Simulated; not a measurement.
In doubt: masses and optical values from hybrid runs of this build are listed as unsure (in some of the runs), which bears on the screening that GW takes from such a start.

GeSb2Te4 (R3m), computed twice by G0W0.

It takes space group R3m (No. 160, trigonal). The conventional cell has a = 4.309 Å, b = 4.309 Å, c = 41.691 Å, α = 90.00°, β = 90.00°, γ = 120.00°. Nearest to Ge lie 6 Te at 2.86 to 3.32 Å. Nearest to Sb lie 6 Te at 3.02 to 3.21 Å. Sb has 6 Te at 3.03 to 3.16 Å nearest. Te has 3 Ge at 2.86 Å nearest. Te has 3 Sb at 3.02 Å nearest. Nearest to Te lie 6 Sb at 3.16 to 3.21 Å. Farther neighbours and most contacts between anions are not listed.

```yaml
crystal:
  lattice:
    - [2.15473, 1.24403, 13.89708]
    - [-2.15473, 1.24403, 13.89708]
    - [0.00000, -2.48807, 13.89708]
  atoms:
    - { symbol: Ge, position: [0.57046, 0.57046, 0.57046] }
    - { symbol: Sb, position: [0.42653, 0.42653, 0.42653] }
    - { symbol: Sb, position: [0.99799, 0.99799, 0.99799] }
    - { symbol: Te, position: [0.86977, 0.86977, 0.86977] }
    - { symbol: Te, position: [0.13417, 0.13417, 0.13417] }
    - { symbol: Te, position: [0.71137, 0.71137, 0.71137] }
    - { symbol: Te, position: [0.28972, 0.28972, 0.28972] }
```

The cell and positions are those that the Materials Project relaxed with its own functionals (PBE, PBE+U or r2SCAN), kept fixed. Spin-orbit coupling is left out unless a run names it.

The first (start PBE, 4×4×4 mesh, 477 empty bands, screening to 96 eV, PAW set soft_1 files; 1 × NVIDIA H100 80GB HBM3 (shared by 6 runs) with 2 threads of AMD EPYC 7R13 (Zen 3), shared host) gave, on its mesh: starting gap 0.38 eV, G0W0 gap 0.43 eV, RPA ε∞ (mean) 41.57, 2.2 min.

The second changes start from PBE to HSE06. What does it give?

It gave: starting gap 0.46 eV, G0W0 gap 0.44 eV, RPA ε∞ (mean) 34.93, 4.2 min. The G0W0 gap moves by +0.005 eV, +0.07 eV from the start and −0.07 eV from the correction. Σc changes by +0.11 eV at the valence top and −0.18 eV at the conduction bottom, and Σx − Vxc between them by +0.22 eV.

Limits: not at the basis limit; mesh may overstate the screening; no spin-orbit coupling.

[Paths, hosts, dates, memory and timing lines, banners, echoed tables and standing remarks are left out of the program output.]

[Logs are printed without paths, hosts, clocks, repeated set-up lines and the standing remarks that a program may print on its own settings, such as how far it seeks lower states.]

[Runs of the session that timed out or met a known fault of the program may be left out.]

[Cells called generated may have been cut or substituted from an entry of the Crystallography Open Database or the Materials Project.]

[Hosts, paths, dates, database ids (printed as entryN), source tags and the programs' standing remarks are cut or masked in the printed files.]
